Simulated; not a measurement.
**G0W0 on several functionals: SnS2 (P6_3mc)**

One-shot GW is not self-consistent; how far does the start matter for SnS2 (P6_3mc)?

Calculated with an electronic-structure code; G0W0 on several functionals, plane waves, PAW.

In doubt: masses and optical values from hybrid runs of this build are listed as unsure (steps 3, 4), which bears on the screening that GW takes from such a start.

**1. The starting structure**

The structure is hexagonal, space group P6_3mc (No. 186). Conventional cell: a = 3.633 Å, b = 3.633 Å, c = 11.430 Å, α = 90.00°, β = 90.00°, γ = 120.00°. Sn has 6 S at 2.56 Å nearest. S has 3 Sn at 2.56 Å nearest. S has 3 Sn at 2.56 Å nearest. Farther neighbours and most contacts between anions are not listed.

The structure was relaxed with LDA. This is not the form that SnS2 usually takes at ambient conditions. The runs that relaxed it are not among those shown. The default PAW set here is soft_2. Its files were made with PBE.

**2. G0W0 on LDA**

Now the one-shot GW correction: screening in the RPA, then the self-energy of the levels asked for.

This step: G0W0 on LDA, plane waves, PAW.

input.yaml reads:

```yaml
crystal:
  lattice:
    - [3.6329521129, 0.0, 0.0]
    - [-1.8164760564, 3.1462288205, 0.0]
    - [0.0, 0.0, 11.4301507373]
  atoms:
    - { symbol: Sn, position: [0.3333333333, 0.6666666667, 0.6251043855] }
    - { symbol: Sn, position: [0.6666666667, 0.3333333333, 0.1251043855] }
    - { symbol: S, position: [0.6666666667, 0.3333333333, 0.7532371345] }
    - { symbol: S, position: [0.3333333333, 0.6666666667, 0.2532371345] }
    - { symbol: S, position: [0.0, 0.0, -0.00333952] }
    - { symbol: S, position: [0.0, 0.0, 0.49666048] }
kpoints:
  mp_grid: { grid: [6, 6, 2] }
hamiltonian:
  xc: lda
scf:
  occupations: { method: fixed }
gw:
  n_empty_bands: 389
  ecut_chi: 120
  qp_bands: [v2, c2]
  qp_kpoints: band_edges
  screening: { model: contour_deformation }
```

The run is started by

```console
$ dft run input.yaml --threads 3 --pin off --max-ram 92160MiB --backend cuda --events-out ev --progress --plain --runs-dir out --devices 1 --max-vram 13GiB
```

Numbers of over 12 decimals in the logs are rounded to 6 here.

Log:

```text
GPUs: using 1 of 1 available (devices: 1).
Engine: dft, x86_64-unknown-linux-gnu
Pseudopotentials: kind: paw
Pseudopotential: Sn, paw, valence charge 14, recommended cutoff 420 eV (normal), Sn.paw
Pseudopotential: S, paw, valence charge 6, recommended cutoff 420 eV (normal), S.paw
Functional definition: SPW92
  exchange = slater_x
  correlation = pw_c
device memory: the entry about to start is reckoned to put 1.1 GiB on a device that reports 52.7 GiB free (of which the cap on the GPU budget leaves the run 13.0 GiB)
GPU FFT provider: cuFFT
GPU libraries: cuBLAS 13.8.2, cuFFT 12.4.0, cuSOLVER 12.3.4
Crystal: 6 atoms, lattice volume = 130.648 Å³
Basis set: ecut = 420 eV, 2499 PW (Γ)
Bands: 32, of which v1, the nominal top of the filled ones, is band 26 counted from 1 (25 counted from 0)
Symmetry: 12 space group operations
Space group: P63mc (ITA 186), of the structure as read, at distance tolerance 5.1e-5 Å
k-points: 14 of 72
Non-local potential: Sn, projectors of the file, l = 0: 2, l = 1: 2, l = 2: 2, l = 3: 2
Non-local potential: S, projectors of the file, l = 0: 2, l = 1: 2, l = 2: 2
PAW form: soft (Blöchl's): semilocal exchange-correlation on the pseudo side does not see the compensation charge
PAW frozen core: Sn, regenerated for the run's functional, and the local potential with it (the file was generated under x = pbe(κ = 0.804, μ = 0.219515), c = pbe(β = 0.066725))
PAW frozen core: S, regenerated for the run's functional, and the local potential with it (the file was generated under x = pbe(κ = 0.804, μ = 0.219515), c = pbe(β = 0.066725))
PAW one-centre angular grid: Sn, 590 points (default); XC on 64 Gauss nodes
PAW one-centre angular grid: S, 110 points (default); XC on 64 Gauss nodes
Initial density: superposition of atomic densities (neutral atoms: chi_scale 0, normalization atom), corrected by the library's trained network
Initial wavefunctions: pseudopotential atomic-orbital guess
GPU buffer pool allocated for 50000 grid points (all kernels)
GPU transforms: local potential and band sums: pruned to the plane-wave sphere, on 25×25×80
Functional: x = slater, c = lda
SCF iter   1: F=—  HF=-15239.608935 eV  |F-HF|=—  |Δ(HF+E_count)|=         —  Δρ=7.91e-3  dr2=8.35e-2  ethr=1.77e-3  ⟨swp⟩=4.1  Hψ=1650  notcnv=0  defer=56
preconditioner: auto → Resta (q_TF=auto, 2.340 Å⁻¹)  ε∞=3.3  [insulator: Δε(μ)=0.792 eV  Ē_g=15.468 eV  n_scr=38 (ndim 8)  ℏωp=23.4 eV  f_vac=0.017  ε∞_Penn≈3.3]
SCF iter   2: F=—  HF=-15239.586872 eV  |F-HF|=—  |Δ(HF+E_count)|=   2.21e-2  Δρ=3.50e-3  dr2=1.08e-2  ethr=1.61e-4  ⟨swp⟩=2.4  Hψ=678  notcnv=0  defer=56
SCF iter   3: F=—  HF=-15239.583695 eV  |F-HF|=—  |Δ(HF+E_count)|=   3.18e-3  Δρ=7.28e-4  dr2=5.38e-4  ethr=2.08e-5  ⟨swp⟩=2.0  Hψ=812  notcnv=0  defer=56
SCF iter   4: F=—  HF=-15239.583586 eV  |F-HF|=—  |Δ(HF+E_count)|=   1.09e-4  Δρ=1.82e-4  dr2=4.24e-5  ethr=1.04e-6  ⟨swp⟩=2.9  Hψ=847  notcnv=0  defer=56
SCF iter   5: F=—  HF=-15239.583579 eV  |F-HF|=—  |Δ(HF+E_count)|=   6.34e-6  Δρ=3.92e-5  dr2=2.49e-6  ethr=8.15e-8  ⟨swp⟩=2.4  Hψ=807  notcnv=0  defer=43
SCF iter   6: F=—  HF=-15239.583580 eV  |F-HF|=—  |Δ(HF+E_count)|=   6.88e-7  Δρ=1.10e-5  dr2=1.99e-7  ethr=4.78e-9  ⟨swp⟩=2.5  Hψ=808  notcnv=0  defer=43
SCF iter   7: F=-15239.583580 eV  HF=-15239.583580 eV  |F-HF|=3.87e-8  |Δ(HF+E_count)|=   9.74e-9  Δρ=4.50e-6  dr2=5.25e-8  ethr=1.92e-10  ⟨swp⟩=9.4  Hψ=1724  notcnv=0
SCF 1 converged in 7 iterations: F = -15239.583580 eV  dr2 = 5.25e-8
  greatest PAW one-centre occupation: 0.994 electrons in one spin orbital (limit 2), on the Sn atom at site 1 (counted from 0), in its partial waves of l = 2
device memory: the entry about to start is reckoned to put 1.2 GiB (of the 1.3 GiB reckoned in all, the device holds 0.1 GiB already) on a device that reports 52.1 GiB free (of which the cap on the GPU budget leaves the run 12.9 GiB)
NSCF: frozen V_eff on 14 k-points, pencils in batches of 32, up to order 128
the band table was solved once the SCF had ended and its energy, with any forces and stress, was formed, with the checks that follow a solve (1822 applications of the Hamiltonian). They found nothing against the state; the energy, forces and stress were not computed again (output.eigenvalues in the input reference)
device memory: the entry about to start is reckoned to put 6.0 GiB on a device that reports 52.2 GiB free (of which the cap on the GPU budget leaves the run 13.0 GiB)
NSCF: frozen V_eff on 14 k-points
G₀W₀ screening: q 1/14
[... further progress lines ...]
SCF converged after 7 iterations
Free energy (F): -15239.583580 eV
Harris-Foulkes:  -15239.583580 eV  (|F-HF|=3.87e-8)
Internal energy: -15239.583580 eV  (E = F + TS)
E sigma→0 (E₀):  -15239.583580 eV
Fermi energy:    6.978454 eV
--- Per-component energies (eV) ---
  E_band       = -223.518677
  E_kinetic    = 806.701743
  E_local      = -3017.105431  (includes V_loc(G=0)·N_el)
  E_nonlocal   = 66.712557
  E_hartree    = 1608.096578
  E_xc         = -1140.108244
  E_vxc        = -545.405343  (∫ρ·V_xc dr)
  E_paw        = -10276.770709  (= ΣΔE_a)
  E_vpaw       = -750.616114  (= ΣTr[D̂ρ^β])
  E_aug_tail   = 0.000005  (compensation charges beyond the density's cutoff)
  E_ewald      = -3288.572664
  E_core_change = 1.462587  (= ΣΔE_core)
  E_smearing   = -0.000000  (= −TS)
  E_closure    = 0.000000  (closes the sum)
  Σ components = -15239.583580   (vs F -15239.583580, Δ=0.00e0)
--- Band table (eV; the first three rows and the last of 14) ---
  k-point 0: bands = [... 22 lower, 6.4243, 6.6213, 6.6213, 6.9785, 8.5697, 9.9365, 10.2209, 10.4249, ... 2 higher]
  k-point 1: bands = [... 22 lower, 6.5408, 6.5408, 6.5408, 6.5408, 9.4229, 9.4229, 10.3139, 10.3139, ... 2 higher]
  k-point 2: bands = [... 22 lower, 5.6658, 6.4506, 6.7610, 6.9382, 9.4693, 9.6820, 11.1318, 11.4145, ... 2 higher]
  k-point 13: bands = [... 22 lower, 5.9191, 5.9191, 5.9245, 5.9245, 9.1825, 9.1825, 12.7071, 12.7071, ... 2 higher]
--- G₀W₀: contour deformation, 7 samples at zero and on the imaginary axis and 1 off it, 72 q-points, 389 empty bands' worth ---
  eigenvalues of the whole cell's RPA ε∞ on this k-mesh (on a slab, of 1 + 4πα/V) = 7.8674, 9.5372, 9.5372; static W/v taken at q = 0 is 0.110539
  bands read: the sum over 415 bands ends inside a degenerate multiplet in 7 slots, whose members it reads at an even weight; the widest, k=1: bands 415 to 418 (counted from 1) at 1/4 each
  gw.qp_kpoints: band_edges: 11 of 14 stored k-points solved, in 1 pass; an edge of the gap read off the rows below is read off those points alone
    valence top: of the k-points left out ik 11 came nearest to being solved in a further pass, in band 25 (counted from 1, as in the quasiparticle table): it holds the edge there only if its correction is more favourable than any solved in that band by at least 0.518 eV; those differ by 0.072 eV
    conduction bottom: of the k-points left out ik 10 came nearest to being solved in a further pass, in band 27 (counted from 1, as in the quasiparticle table): it holds the edge there only if its correction is more favourable than any solved in that band by at least 1.019 eV; those differ by 0.112 eV
    ik  band        ε_KS         Σx   Σc(E_QP)       V_xc       Z   E_QP_lin       E_QP  E_QP is
     0    25      6.6213   -18.3970     1.7990   -16.2759  0.7355     6.2971     6.2993  root
     0    26      6.9785   -18.5136     2.0268   -16.1024  0.7355     6.5912     6.5941  root
     0    27      8.5697   -12.0572    -3.6102   -16.2544  0.7782     9.1609     9.1567  root
     0    28      9.9365   -12.1754    -4.0071   -16.7802  0.7564    10.5420    10.5342  root
     1    25      6.5408   -18.3576     1.8364   -16.1973  0.7344     6.2146     6.2169  root
     1    26      6.5408   -18.3576     1.8364   -16.1973  0.7344     6.2146     6.2169  root
     1    27      9.4229   -12.5015    -3.6636   -16.7211  0.7649     9.9844     9.9790  root
     1    28      9.4229   -12.5015    -3.6636   -16.7211  0.7649     9.9844     9.9790  root
     2    25      6.7610   -18.3870     1.7845   -16.2762  0.7369     6.4327     6.4347  root
     2    26      6.9382   -18.4089     2.0066   -16.0191  0.7352     6.5520     6.5549  root
     2    27      9.4693   -11.6711    -3.8611   -16.1189  0.7583    10.0631    10.0560  root
     2    28      9.6820   -11.9165    -3.9224   -16.4219  0.7528    10.2729    10.2649  root
     3    25      6.6178   -18.2930     1.8465   -16.1156  0.7349     6.2846     6.2869  root
     3    26      6.6178   -18.2930     1.8465   -16.1156  0.7349     6.2846     6.2869  root
     3    27      9.5847   -11.7456    -3.8911   -16.2200  0.7555    10.1755    10.1681  root
     3    28      9.5847   -11.7456    -3.8911   -16.2200  0.7555    10.1755    10.1681  root
     4    25      6.6376   -18.1429     2.0336   -15.7244  0.7327     6.2495     6.2528  root
     4    26      6.6610   -18.3773     1.8402   -16.1956  0.7356     6.3173     6.3196  root
     4    27      8.3654   -10.8665    -3.4928   -14.8804  0.7699     8.8901     8.8865  root
     4    28      8.8663   -10.6375    -3.7482   -14.9181  0.7663     9.4037     9.3988  root
     5    25      6.4455   -18.2099     1.9288   -15.9339  0.7322     6.0956     6.0983  root
     5    26      6.4455   -18.2099     1.9288   -15.9339  0.7322     6.0956     6.0983  root
     5    27      8.6753   -10.9459    -3.6158   -15.0872  0.7662     9.2051     9.2008  root
     5    28      8.6753   -10.9459    -3.6158   -15.0872  0.7662     9.2051     9.2008  root
[...]
9    25      6.6767   -18.3068     2.0008   -15.9310  0.7333     6.2987     6.3018  root
     9    26      6.6767   -18.3068     2.0008   -15.9310  0.7333     6.2987     6.3018  root
     9    27      9.4937   -11.8177    -3.8738   -16.2694  0.7501    10.0795    10.0716  root
     9    28      9.4937   -11.8177    -3.8738   -16.2694  0.7501    10.0795    10.0716  root
    12    25      5.7740   -17.4591     2.2734   -14.8118  0.7159     5.3953     5.4001  root
    12    26      6.5831   -18.2943     2.0288   -15.8838  0.7317     6.1982     6.2015  root
    12    27      9.3950   -11.6289    -3.8380   -16.0236  0.7489     9.9585     9.9516  root
    12    28      9.3950   -11.6289    -3.8380   -16.0236  0.7489     9.9585     9.9516  root
```

Elapsed: 31 s, on 1 × NVIDIA H100 80GB HBM3 (shared by 6 runs) with 3 threads of AMD EPYC 7R13 (Zen 3), shared host; peak memory 1.7 GiB.

Reading the cycles: dr2 is the Hartree energy of the density residual (eV), the measure of convergence; HF is the Harris–Foulkes estimate of the energy, which meets the free energy F at convergence.

Numbers from this step:

```
bands summed                                 : 415
RPA ε∞ on this mesh (eigenvalues)            : 7.867, 9.537, 9.537
plane waves in the screening matrix          : 411
q-points in the mesh                         : 72
G0W0 gap on the mesh                         : 1.721 eV
k of the valence top                         : 0, 0, 0
k of the conduction bottom                   : 0, -0.5, 0
starting gap on the mesh                     : 0.8468 eV
Z at the valence top                         : 0.7355
Z at the conduction bottom                   : 0.7734
least direct G0W0 gap on the computed points : 2.086 eV
```

The gap on the mesh goes from 0.85 eV to 1.72 eV, a correction of +0.87 eV. Between the two edge states, bare exchange in place of the xc potential would open the gap by 6.24 eV, and correlation takes back 5.37 eV.

**3. G0W0 on HSE06**

One-shot GW remembers its start. Another functional's orbitals and levels show by how much.

This step: G0W0 on HSE06, plane waves, PAW.

Edit input.yaml of step 2 so:

```diff
@@ -15,3 +15,3 @@
 hamiltonian:
-  xc: lda
+  xc: hse06
 scf:
```

Log:

```text
GPUs: using 1 of 1 available (devices: 1).
[...]
davidson cushion auto → on  (no smearing: the cushion is to keep the highest requested band from converging to the state above it; pin scf.eigensolver.cushion to override)
[...]
GPU FFT provider: cuFFT
GPU libraries: cuBLAS 13.8.2, cuFFT 12.4.0, cuSOLVER 12.3.4
Crystal: 6 atoms, lattice volume = 130.648 Å³
Basis set: ecut = 420 eV, 2499 PW (Γ)
Bands: 32, of which v1, the nominal top of the filled ones, is band 26 counted from 1 (25 counted from 0)
[... 1 set-up line as in the run before ...]
[...]
k-points: 14 of 72
[...]
GPU buffer pool allocated for 50000 grid points (all kernels)
[...]
SCF iter   1: F=—  HF=-15658.700645 eV  |F-HF|=—  |Δ(HF+E_count)|=         —  Δρ=1.51e-3  dr2=3.58e-3  ethr=1.77e-3  ⟨swp⟩=9.8  Hψ=2156  notcnv=0
[...]
SCF iter   4: F=-15658.701892 eV  HF=-15658.701870 eV  |F-HF|=2.26e-5  |Δ(HF+E_count)|=   1.50e-4  Δρ=1.41e-4  dr2=1.32e-5  ethr=2.45e-8  ⟨swp⟩=3.5  Hψ=2290  notcnv=0  defer=1
SCF 1 stopped early in 4 iterations: F = -15658.701892 eV  dr2 = 1.32e-5
[...]
GPU FFT provider: cuFFT
GPU libraries: cuBLAS 13.8.2, cuFFT 12.4.0, cuSOLVER 12.3.4
[...]
GPU buffer pool allocated for 50000 grid points (all kernels)
[...]
Free energy (F): -15669.221758 eV
Frozen-core exchange: fock
[...]
Internal energy: -15669.221758 eV  (E = F + TS)
E sigma→0 (E₀):  -15669.221758 eV
Fermi energy:    6.568501 eV
[...]
--- Band table (eV; the first three rows and the last of 14) ---
  k-point 0: bands = [... 22 lower, 6.0372, 6.2469, 6.2469, 6.5685, 9.3822, 10.7248, 10.9824]
  k-point 1: bands = [... 22 lower, 6.1615, 6.1615, 6.1615, 6.1615, 10.1762, 10.1762, 11.0853]
  k-point 2: bands = [... 22 lower, 5.2326, 6.0739, 6.4001, 6.5317, 10.2205, 10.4364, 11.9818]
  k-point 13: bands = [... 22 lower, 5.4836, 5.4836, 5.4851, 5.4851, 9.9089, 9.9089, 13.6297]
  guard bands above this table: 3 of the run's 32 bands. The solve was not asked for them (output.publish_guard_bands: true or output.eigenvalues: true publishes all)
[...]
0    25      6.2469   -18.4678     1.7294   -16.6136  0.7749     6.1219     6.1221  root
     0    26      6.5685   -18.6094     1.9428   -16.5189  0.7730     6.4206     6.4209  root
     0    27      9.3822   -11.5600    -3.6196   -15.3374  0.8099     9.5402     9.5400  root
     0    28     10.7248   -11.7064    -3.9003   -15.8121  0.7967    10.9306    10.9302  root
     1    25      6.1615   -18.4296     1.7592   -16.5456  0.7741     6.0365     6.0367  root
     1    26      6.1615   -18.4296     1.7592   -16.5456  0.7741     6.0365     6.0367  root
     1    27     10.1762   -11.9163    -3.6833   -15.7878  0.8020    10.3647    10.3643  root
     1    28     10.1762   -11.9163    -3.6833   -15.7878  0.8020    10.3647    10.3643  root
[...]
12    25      5.3533   -17.6835     2.1258   -15.3962  0.7628     5.1914     5.1918  root
    12    26      6.1663   -18.3934     1.9313   -16.3114  0.7712     6.0153     6.0156  root
    12    27     10.1116   -11.1563    -3.7035   -15.0909  0.7902    10.3432    10.3427  root
    12    28     10.1116   -11.1563    -3.7035   -15.0909  0.7902    10.3432    10.3427  root
```

It took 57 s on 1 × NVIDIA H100 80GB HBM3 (shared by 6 runs) with 3 threads; peak memory 2 GiB.

Numbers from this step:

```yaml
bands_summed: 415
rpa_eps_infinity_on_this_mesh_eigenvalues: 5.116, 6.610, 6.610
plane_waves_in_the_screening_matrix: 411
q_points_in_the_mesh: 72
g0w0_gap_on_the_mesh: 2.215 eV
k_of_the_valence_top: 0, 0, 0
k_of_the_conduction_bottom: 0, -0.5, 0
starting_gap_on_the_mesh: 1.899 eV
z_at_the_valence_top: 0.7730
z_at_the_conduction_bottom: 0.8083
least_direct_g0w0_gap_on_the_computed_points: 2.580 eV
```

Against the run with 6×6×2 mesh, 389 empty bands, screening to 120 eV on LDA, the gap moves by +0.49 eV, while the start moved by +1.05 eV.

**4. G0W0 on PBE0**

This step: G0W0 on PBE0, plane waves, PAW.

Edit input.yaml of step 3 so:

```diff
@@ -15,3 +15,3 @@
 hamiltonian:
-  xc: hse06
+  xc: pbe0
 scf:
```

Log:

```text
GPUs: using 1 of 1 available (devices: 1).
[...]
GPU FFT provider: cuFFT
GPU libraries: cuBLAS 13.8.2, cuFFT 12.4.0, cuSOLVER 12.3.4
Crystal: 6 atoms, lattice volume = 130.648 Å³
Basis set: ecut = 420 eV, 2499 PW (Γ)
Bands: 32, of which v1, the nominal top of the filled ones, is band 26 counted from 1 (25 counted from 0)
[... 1 set-up line as in the run before ...]
[...]
k-points: 14 of 72
[...]
1    27     10.4991   -11.8775    -3.6210   -15.4484  0.8155    10.4491    10.4491  root
     1    28     10.4991   -11.8775    -3.6210   -15.4484  0.8155    10.4491    10.4491  root
[...]
12    25      4.9683   -17.7055     2.0121   -15.7966  0.7808     5.0714     5.0716  root
    12    26      5.7976   -18.4060     1.8328   -16.6853  0.7871     5.9095     5.9097  root
    12    27     10.4733   -11.1199    -3.6188   -14.7017  0.8054    10.4364    10.4364  root
    12    28     10.4733   -11.1199    -3.6188   -14.7017  0.8054    10.4364    10.4364  root
[key lines of the parts left out:]
Free energy (F): -15668.501165 eV
Fermi energy:    6.200980 eV
```

Elapsed: 64 s, on 1 × NVIDIA H100 80GB HBM3 (shared by 6 runs) with 3 threads; peak memory 1.9 GiB; 76 s of CPU time.

Numbers from this step:

| Quantity | Value |
| --- | --- |
| bands summed | 415 |
| RPA ε∞ on this mesh (eigenvalues) | 4.642, 5.953, 5.953 |
| plane waves in the screening matrix | 411 |
| G0W0 gap on the mesh | 2.390 eV |
| k of the valence top | 0, 0, 0 |
| k of the conduction bottom | 0, -0.5, 0 |
| starting gap on the mesh | 2.591 eV |
| least direct G0W0 gap on the computed points | 2.750 eV |

Against the run with 6×6×2 mesh, 389 empty bands, screening to 120 eV on HSE06, the gap moves by +0.17 eV, while the start moved by +0.69 eV.

**5. Side by side**

All on the 6×6×2 mesh with 389 empty bands and screening to 120 eV. Times are wall times on 1 × NVIDIA H100 80GB HBM3 (shared by 6 runs) with 3 threads of AMD EPYC 7R13 (Zen 3), shared host, good to a factor of about two.

| start | starting gap (eV) | shift (eV) | G0W0 gap (eV) | RPA ε∞ (harmonic mean) | Z (valence, conduction) | time |
| --- | --- | --- | --- | --- | --- | --- |
| LDA | 0.85 | +0.87 | 1.72 | 8.91 | 0.74, 0.77 | 31 s |
| HSE06 | 1.90 | +0.32 | 2.21 | 6.02 | 0.77, 0.81 | 57 s |
| PBE0 | 2.59 | −0.20 | 2.39 | 5.44 | 0.79, 0.82 | 64 s |

How the two edges are built up, in eV (the quasiparticle level is the starting level plus Σx plus Σc less Vxc):

```csv
run,edge,start,Σx,Σc,Vxc,Z,QP
LDA,valence top,6.98,-18.51,2.03,-16.10,0.74,6.59
LDA,conduction bottom,7.83,-10.58,-3.34,-14.41,0.77,8.32
HSE06,valence top,6.57,-18.61,1.94,-16.52,0.77,6.42
HSE06,conduction bottom,8.47,-10.14,-3.33,-13.64,0.81,8.64
PBE0,valence top,6.20,-18.62,1.85,-16.89,0.79,6.32
PBE0,conduction bottom,8.79,-10.11,-3.27,-13.29,0.82,8.71
```

For a hybrid start, Vxc holds its share of exact exchange.

**6. Summary of results**

```json
{"G0W0@LDA": "1.72 eV (start 0.85 eV)", "G0W0@HSE06": "2.21 eV (start 1.90 eV)", "G0W0@PBE0": "2.39 eV (start 2.59 eV)", "known limits": "not at the basis limit; no spin-orbit coupling; coarse k mesh"}
```

What this shows: The starting gaps span 1.74 eV and the G0W0 gaps 0.67 eV. Between LDA and PBE0, 0.67 eV of the 1.74 eV survives, 38 %. PBE0 screens less than LDA (ε∞ 5.44 against 8.91). Of the 0.67 eV by which its G0W0 gap is higher, the correlation part gives +0.25 eV, and exchange with the one-particle terms, which follow the orbitals, +0.41 eV. On PBE0 the correction is negative: that start lies above its own G0W0 value. The smallest correction, −0.20 eV, is on PBE0, the start nearest to reproducing itself. Bands and cutoff are finite, so the gap is not at the basis limit. The miss can reach some tenths of an eV and take either sign; the mesh is an error of its own. The 6×6×2 mesh is coarse for this cell (its supercell is 22 Å along the shortest edge). The RPA ε∞ on it, from the LDA start, is 7.87 and 9.54; such meshes misread the long-range screening, most where the gap is narrow. The program warns that the mesh is coarse for exact exchange, which bears on the hybrid start's gap. The many-body steps are scalar-relativistic: spin-orbit coupling is not in them.

[Paths, hosts, dates, memory and timing lines, banners, echoed tables and standing remarks are left out of the program output.]

[Logs are printed without paths, hosts, clocks, repeated set-up lines and the standing remarks that a program may print on its own settings, such as how far it seeks lower states.]

[Runs of the session that timed out or met a known fault of the program may be left out.]

[Cells called generated may have been cut or substituted from an entry of the Crystallography Open Database or the Materials Project.]

[Hosts, paths, dates, database ids (printed as entryN), source tags and the programs' standing remarks are cut or masked in the printed files.]
